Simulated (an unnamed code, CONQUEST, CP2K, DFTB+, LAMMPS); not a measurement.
**CP2K runs on Mg2+ triflate in trimethyl phosphate and diglyme at 340 K (131 atoms)**

How do the settings of CP2K change the result for Mg2+ triflate in trimethyl phosphate and diglyme at 340 K (131 atoms)? A plane-wave run serves as the yardstick.

Main program and level: CP2K 2026.2; the method is named at each step.

## Step 1: The starting structure

The cell holds 131 atoms: 26 C, 28 O, 64 H, 4 P, 2 S, 6 F and 1 Mg. Its edges and angles: a = 11.605 Å, b = 11.605 Å, c = 11.605 Å, α = 90.0°, β = 90.0°, γ = 90.0°. 4 trimethyl phosphate, 2 diglyme, 1 Mg2+, 2 triflate placed at random, at 1.22 g/cm³; overlaps pushed apart, then 10 ps at 550 K with divalent ions of Li, Roberts, Chakravorty and Merz (J. Chem. Theory Comput. 9, 2733 (2013)); MMFF94 bonds, angles, torsions, charges and radii (Halgren, J. Comput. Chem. 17, 490 (1996)) in harmonic and 12-6 forms; charges of ions scaled by 0.8. Snapshot after 30 ps at 340 K and fixed volume.

The yardstick, on the same geometry:

| Property | Result |
| --- | --- |
| method | Kohn-Sham DFT, PBE, PAW, plane waves (unnamed code); cutoff 420 eV, Γ point, fermi-dirac smearing of 0.05 eV; PAW set soft_2 |
| r.m.s. force component | 1.033 eV/Å |
| longest force | 5.382 eV/Å |
| pressure | 1.098 GPa |
| gap (highest filled to lowest empty level) | 4.3 eV |
| SCF cycles | 10 |
| time | 9.5 s on 4 threads of Intel Xeon 6975P-C (Granite Rapids), shared host |
| CPU time | 35 s |

## Step 2: PBE, DZVP-MOLOPT-SR, 1200/60 Ry, OT DIIS

Method: Kohn-Sham DFT, PBE, GTH-PBE pseudopotentials, Gaussian and plane waves, DZVP-MOLOPT-SR-GTH, orbital transformation.

Input file input.inp:

```
&GLOBAL
  PROJECT cell
  RUN_TYPE ENERGY_FORCE
  PRINT_LEVEL LOW
&END GLOBAL
&FORCE_EVAL
  METHOD QS
  STRESS_TENSOR ANALYTICAL
  &DFT
    BASIS_SET_FILE_NAME BASIS_MOLOPT
    POTENTIAL_FILE_NAME GTH_POTENTIALS
    &MGRID
      CUTOFF 1200
      REL_CUTOFF 60
      NGRIDS 5
    &END MGRID
    &QS
      EPS_DEFAULT 1.0E-12
    &END QS
    &SCF
      SCF_GUESS ATOMIC
      EPS_SCF 1.0E-06
      MAX_SCF 30
      &OT
        MINIMIZER DIIS
        PRECONDITIONER FULL_ALL
        ENERGY_GAP 0.001
      &END OT
      &OUTER_SCF
        EPS_SCF 1.0E-06
        MAX_SCF 8
      &END OUTER_SCF
      &PRINT
        &RESTART OFF
        &END RESTART
      &END PRINT
    &END SCF
    &XC
      &XC_FUNCTIONAL PBE
      &END XC_FUNCTIONAL
    &END XC
    &PRINT
      &MULLIKEN ON
      &END MULLIKEN
      &HIRSHFELD ON
        SHAPE_FUNCTION DENSITY
      &END HIRSHFELD
      &MO_CUBES
        NHOMO 1
        NLUMO 4
        WRITE_CUBE F
      &END MO_CUBES
    &END PRINT
  &END DFT
  &SUBSYS
    &CELL
      A 11.60494 0.00000 0.00000
      B 0.00000 11.60494 0.00000
      C 0.00000 0.00000 11.60494
    &END CELL
    &COORD
      C 1.46617 6.72263 4.64952
      O 0.70477 7.12288 3.40164
      C 1.17291 8.50213 2.95009
      C 2.12823 8.40639 1.83196
      O 2.79737 9.65067 1.55645
      C 3.97492 9.65032 2.31820
      C 4.77532 10.87603 1.91981
      O 6.06973 10.84250 2.57688
      C 7.04269 0.10294 1.92874
      H 2.52512 6.92049 4.49088
      H 1.25124 5.69141 4.84994
      H 1.14193 7.45757 5.41811
      H 1.57386 9.08516 3.72368
      H 0.22920 8.90180 2.66763
      H 2.78020 7.52429 2.07659
      H 1.44714 8.22930 0.93594
      H 3.71590 9.44491 3.40083
      H 4.68004 8.84714 2.06986
      H 4.95322 10.79492 0.87629
      H 4.27584 0.19369 2.20482
      H 7.06381 11.51477 0.84646
      H 8.02017 0.00824 2.29082
      H 6.61377 1.05953 2.17929
      C 11.54483 0.04236 0.65580
      O 11.16186 11.11173 1.93919
      C 11.20944 0.54265 2.89427
      C 10.88683 11.54924 4.31669
      O 11.48924 0.80561 5.30067
      C 11.39489 0.28177 6.67667
      C 10.17370 0.71405 7.32840
      O 10.01309 0.34467 8.66204
      C 9.49586 10.62537 8.80026
      H 11.60378 10.90725 11.41926
      H 0.90414 0.54276 0.74446
      H 10.88926 0.92016 0.44517
      H 10.59670 1.39665 2.76673
      H 0.64454 0.90797 2.81106
      H 11.38247 10.62189 4.47104
      H 9.89286 11.41891 4.57327
      H 11.59542 10.81580 6.64267
      H 0.60624 0.72670 7.24160
      H 9.31401 0.15377 6.80746
      H 10.03363 1.81629 7.20632
      H 9.63860 10.36043 9.87534
      H 8.41613 10.52452 8.63790
      H 10.10013 9.87232 8.19367
      C 8.62862 3.70105 4.92305
      O 9.02980 4.95020 5.45177
      P 7.83229 5.87674 5.98722
      O 6.71659 5.19530 6.78959
      O 7.26214 6.65543 4.62457
      C 6.08876 7.40465 4.82499
      O 8.51188 7.03480 6.85875
      C 9.58580 7.86246 6.32144
      H 7.92443 3.41069 5.68247
      H 8.10721 3.83996 3.97748
[... 71 atom lines left out ...]
      F 2.68886 1.64140 5.21364
      F 3.04989 1.94882 3.09469
      F 1.57131 3.21132 4.17082
      Mg 5.14656 4.38516 7.86258
    &END COORD
    &KIND C
      BASIS_SET DZVP-MOLOPT-SR-GTH-q4
      POTENTIAL GTH-PBE-q4
    &END KIND
    &KIND O
      BASIS_SET DZVP-MOLOPT-SR-GTH-q6
      POTENTIAL GTH-PBE-q6
    &END KIND
    &KIND H
      BASIS_SET DZVP-MOLOPT-SR-GTH-q1
      POTENTIAL GTH-PBE-q1
    &END KIND
    &KIND P
      BASIS_SET DZVP-MOLOPT-SR-GTH-q5
      POTENTIAL GTH-PBE-q5
    &END KIND
    &KIND S
      BASIS_SET DZVP-MOLOPT-SR-GTH-q6
      POTENTIAL GTH-PBE-q6
    &END KIND
    &KIND F
      BASIS_SET DZVP-MOLOPT-SR-GTH-q7
      POTENTIAL GTH-PBE-q7
    &END KIND
    &KIND Mg
      BASIS_SET DZVP-MOLOPT-SR-GTH-q10
      POTENTIAL GTH-PBE-q10
    &END KIND
  &END SUBSYS
  &PRINT
    &FORCES ON
    &END FORCES
    &STRESS_TENSOR ON
    &END STRESS_TENSOR
  &END PRINT
&END FORCE_EVAL
```

Command:

```sh
$ OMP_NUM_THREADS=1 cp2k.psmp -i input.inp > output.txt
```

Numbers of over 12 decimals in the logs are rounded to 6 here.

Log:

```text
CP2K| version string:                                       CP2K version 2026.2
 CP2K| Input file name                                                 input.inp
 GLOBAL| Basis set file name                                        BASIS_MOLOPT
 GLOBAL| Potential file name                                      GTH_POTENTIALS
 GLOBAL| Run type                                                   ENERGY_FORCE
 GLOBAL| Total number of message passing processes                             1
 GLOBAL| Number of threads for this process                                    1
 TOTAL NUMBERS AND MAXIMUM NUMBERS
  Total number of            - Atomic kinds:                                   7
                             - Atoms:                                        131
                             - Shell sets:                                   131
                             - Shells:                                       527
                             - Primitive Cartesian functions:                651
                             - Cartesian basis functions:                   1253
                             - Spherical basis functions:                   1187
  Maximum angular momentum of- Orbital basis functions:                        2
                             - Local part of the GTH pseudopotential:          2
                             - Non-local part of the GTH pseudopotential:      2
 SCF PARAMETERS         Density guess:                                    ATOMIC
                        max_scf:                                              30
                        eps_scf:                                        1.00E-06
                        Outer loop SCF in use
                        eps_scf                                         1.00E-06
                        max_scf                                                8
 Extrapolation method: initial_guess
 Number of electrons:                                                        420
[... lines left out ...]
  Step     Update method    Convergence         Total energy    Change
[... lines left out ...]
  Total energy:                                              -890.235556
[... lines left out ...]
                                         using   7 DIIS vectors
                                         safer DIIS on
  Preconditioner : FULL_ALL            : diagonalization, state selective
  Precond_solver : DEFAULT
  stepsize       :    0.15000000                  energy_gap     :    0.00100000
  eps_taylor     :   0.10000E-15                  max_taylor     :             4
  ----------------------------------- OT ---------------------------------------
  Step     Update method      Convergence         Total energy    Change
[...]
4 OT DIIS     0.15E+00     0.00000138      -890.2357564499 -1.22E-06
     5 OT DIIS     0.15E+00     0.00000056      -890.2357564644 -1.46E-08
  *** SCF run converged in     5 steps ***
  Electronic density on regular grids:       -420.0000000000       -0.0000000000
  Core density on regular grids:              419.9999999998       -0.0000000002
  Total charge density on r-space grids:       -0.0000000003
  Total charge density g-space grids:          -0.0000000003
  Overlap energy of the core charge distribution:               3.30485e-05
  Self energy of the core charge distribution:              -2245.898186
  Core Hamiltonian energy:                                    653.894815
  Hartree energy:                                             917.683415
  Exchange-correlation energy:                               -215.915833
  Total energy:                                              -890.235756
  outer SCF iter =    2 RMS gradient =   0.56E-06 energy =       -890.2357564644
  outer SCF loop converged in   2 iterations or   35 steps
 !-----------------------------------------------------------------------------!
                     Mulliken Population Analysis
 #  Atom  Element  Kind  Atomic population                           Net charge
       1     C        1          4.103523                             -0.103523
       2     O        2          6.250663                             -0.250663
       3     C        1          4.022670                             -0.022670
[...]
130     F        6          7.113213                             -0.113213
     131     Mg       7          8.825498                              1.174502
 # Total charge                            420.000000                  0.000000
 !-----------------------------------------------------------------------------!
 !-----------------------------------------------------------------------------!
                           Hirshfeld Charges
  #Atom  Element  Kind  Ref Charge     Population                    Net charge
      1       C      1       4.000          4.062                        -0.062
      2       O      2       6.000          6.154                        -0.154
      3       C      1       4.000          4.032                        -0.032
[...]
130       F      6       7.000          7.058                        -0.058
    131       Mg     7      10.000          9.520                         0.480
  Total Charge                                                           -0.000
 !-----------------------------------------------------------------------------!
  Eigenvalues of the occupied subspace spin            1
      -2.75422874     -1.53065261     -1.52995836     -1.52974023
      -1.02886461     -1.02014197     -0.95977311     -0.95663552
      -0.93599451     -0.91643291     -0.87557133     -0.87134188
[...]
-0.04970483     -0.03965643     -0.03863028     -0.03668860
      -0.03393891     -0.03055450
 Fermi Energy [eV] :   -0.831430
  Using OT eigensolver for additional unoccupied orbitals spin            1
  Lowest Eigenvalues of the unoccupied subspace spin            1
 OT| Eigensolver reached convergence in 273 iterations
       0.13845833      0.14983637      0.15501256      0.16188474
 HOMO - LUMO gap [eV] :    4.599073
 ENERGY| Total FORCE_EVAL ( QS ) energy [hartree]           -890.235756
 FORCES| Atomic forces [hartree/bohr]
 FORCES|   Atom     x               y               z               |f|
 FORCES|      1 -1.78062300E-02  4.72595480E-02 -2.71082144E-02   5.73182519E-02
 FORCES|      2  3.19507321E-02  1.40012885E-02  1.63439589E-02   3.85228550E-02
 FORCES|      3 -3.69059915E-02 -4.42996971E-02  1.39504189E-02   5.93222518E-02
[...]
FORCES|    130  9.63152509E-03  7.86677781E-03 -3.64939457E-03   1.29603453E-02
 FORCES|    131 -1.96428183E-03  1.98857581E-02 -3.61070377E-03   2.03061311E-02
 FORCES| Sum     1.20694813E-02  9.03472601E-03  1.08337675E-02
 FORCES| Total atomic force                                       1.85652679E-02
 STRESS| Analytical stress tensor [bar]
 STRESS|                        x                   y                   z
 STRESS|      x        2.30468638046E+04  -4.01594995138E+02   3.76446087801E+03
 STRESS|      y       -4.01594995138E+02   1.64184378165E+04   1.14770959826E+03
 STRESS|      z        3.76446087801E+03   1.14770959826E+03   1.38066618362E+04
 STRESS| 1/3 Trace                                             1.77573211524E+04
```

Banners, paths, timers and routine set-up lines are dropped from the logs unmarked, and long logs keep their key lines alone; longer cuts are marked.

Against the reference:

| Property | Result |
| --- | --- |
| r.m.s. force component | 1.072 eV/Å |
| r.m.s. difference of force components | 150.6 meV/Å |
| longest difference of force vectors | 888.7 meV/Å |
| force difference over r.m.s. force | 14.57 % |
| slope of forces against the reference's | 1.027 |
| correlation of force components | 0.9904 |
| gap (highest filled to lowest empty level) | 4.599 eV |
| gap difference | 0.2989 eV |
| pressure | 1.776 GPa |
| pressure difference | 0.6776 GPa |

Length of the force difference by element (eV/Å):

```
element  atoms   mean  most
      C     26   0.33  0.69
      F      6   0.42  0.49
      H     64  0.055  0.17
     Mg      1   0.89  0.89
      O     28   0.30  0.56
      P      4   0.10  0.12
      S      2   0.56  0.58
```

Local excerpt of 9 atoms (numbers count through the whole input) about H95, picked at random; x, y, z are measured from there.

```
atom      x      y      z  distance (Å)  bonds  Hirshfeld charge (e)     Fx     Fy  Fz (eV/Å)
 H95   0.00   0.00   0.00          0.00      1                  0.04   0.90  -0.39       2.31
 C88  -0.54   0.13  -0.87          1.03      4                 -0.07   0.82   0.10      -1.12
 H96   0.16  -0.09  -1.65          1.66      1                  0.03   0.82  -0.44      -0.88
 H97  -0.72   1.16  -1.03          1.71      1                  0.04  -1.21   1.11       0.02
 O87  -1.60  -0.81  -0.90          2.01      2                 -0.13  -1.44   0.10      -1.47
H111   2.30  -0.71   1.04          2.62      1                  0.07  -0.58   0.05      -0.13
O102   1.51  -2.16  -0.27          2.65      2                 -0.12  -0.64  -0.18      -1.09
 H19  -1.04   2.03   1.56          2.76      1                  0.04  -0.17   0.19      -1.44
H113  -0.41  -2.67   1.09          2.91      1                  0.04  -0.64   0.44      -0.30
```

Forces lie 15 % from the reference's.

The forces add up to 0.95 eV/Å instead of zero, usually a sign of too coarse a grid.

## Step 3: PBE, DZVP-MOLOPT-SR, 600/60 Ry, OT DIIS

Method: Kohn-Sham DFT, PBE, GTH-PBE pseudopotentials, Gaussian and plane waves, DZVP-MOLOPT-SR-GTH, orbital transformation.

Edit input.inp of step 2 so:

```diff
@@ -12,3 +12,3 @@
     &MGRID
-      CUTOFF 1200
+      CUTOFF 600
       REL_CUTOFF 60
```

Command:

```sh
$ OMP_NUM_THREADS=1 mpirun -np 4 cp2k.psmp -i input.inp > output.txt
```

Log:

```text
CP2K| version string:                                       CP2K version 2026.2
 CP2K| Input file name                                                 input.inp
 GLOBAL| Basis set file name                                        BASIS_MOLOPT
 GLOBAL| Potential file name                                      GTH_POTENTIALS
 GLOBAL| Run type                                                   ENERGY_FORCE
 GLOBAL| Total number of message passing processes                             4
 GLOBAL| Number of threads for this process                                    1
[... lines left out ...]
 Number of electrons:                                                        420
[... lines left out ...]
  Step     Update method    Convergence         Total energy    Change
[... lines left out ...]
  Total energy:                                              -890.239378
[... lines left out ...]
  Step     Update method    Convergence         Total energy    Change
[... lines left out ...]
  *** SCF run converged in     5 steps ***
[... lines left out ...]
  Total energy:                                              -890.239578
[... lines left out ...]
  outer SCF loop converged in   2 iterations or   35 steps
[... lines left out ...]
 Fermi Energy [eV] :   -0.831434
  Using OT eigensolver for additional unoccupied orbitals spin            1
  Lowest Eigenvalues of the unoccupied subspace spin            1
 OT| Eigensolver reached convergence in 273 iterations
       0.13835976      0.14980528      0.15496048      0.16185450
 HOMO - LUMO gap [eV] :    4.596395
 ENERGY| Total FORCE_EVAL ( QS ) energy [hartree]           -890.239578
 FORCES| Atomic forces [hartree/bohr]
 FORCES|   Atom     x               y               z               |f|
 FORCES|      1 -1.78055818E-02  4.72395820E-02 -2.71142036E-02   5.73044229E-02
 FORCES|      2  3.24026411E-02  1.39373416E-02  1.71041583E-02   3.92011846E-02
 FORCES|      3 -3.69282012E-02 -4.42864443E-02  1.39659921E-02   5.93298418E-02
[...]
FORCES|    130  7.96680913E-03  1.17656824E-02  6.45879831E-04   1.42238705E-02
 FORCES|    131  1.51345021E-02  7.84975028E-03 -3.19951471E-03   1.73467181E-02
 FORCES| Sum     1.90198032E-02 -8.67935387E-03  2.14646348E-02
 FORCES| Total atomic force                                       2.99635553E-02
 STRESS| Analytical stress tensor [bar]
 STRESS|                        x                   y                   z
 STRESS|      x        2.30074103763E+04  -3.97036139762E+02   3.75528324749E+03
 STRESS|      y       -3.97036139762E+02   1.65380879781E+04   1.17111612882E+03
 STRESS|      z        3.75528324749E+03   1.17111612882E+03   1.39008869325E+04
 STRESS| 1/3 Trace                                             1.78154617623E+04
```

Against the reference:

| Quantity | Value |
| --- | --- |
| r.m.s. force component | 1.073 eV/Å |
| r.m.s. difference of force components | 169.2 meV/Å |
| longest difference of force vectors | 1522 meV/Å |
| force difference over r.m.s. force | 16.38 % |
| slope of forces against the reference's | 1.026 |
| correlation of force components | 0.9878 |
| gap (highest filled to lowest empty level) | 4.596 eV |
| gap difference | 0.2962 eV |
| pressure | 1.782 GPa |
| pressure difference | 0.6834 GPa |
| energy less the same-level run's | -0.7939 meV/atom |
| r.m.s. force difference from the same-level run | 66.14 meV/Å |

This is a coarse setting, run to see what it loses.

Against the first run (15 %), the force difference from the reference is 16 %: the grid matters here.

The difference per atom is largest on Mg (1.5 eV/Å on average, against 0.56 on S). The forces add up to 1.5 eV/Å instead of zero, usually a sign of too coarse a grid.

[end of part 1 of 2]

[Also dropped from logs without a mark: logging warnings of Python, and SIESTA's first energy breakdown and zero terms.]

[Logs are printed without paths, hosts, clocks, repeated set-up lines and the standing remarks that a program may print on its own settings, such as how far it seeks lower states.]

[Hosts, paths, dates, database ids (printed as entryN), source tags and the programs' standing remarks are cut or masked in the printed files.]

[The MMFF94 radii named for the starting cell were scaled by 0.96; in molecules described by MMFF94, hydrogen bound to N, O or S took a small fixed 12-6 site in their place.]
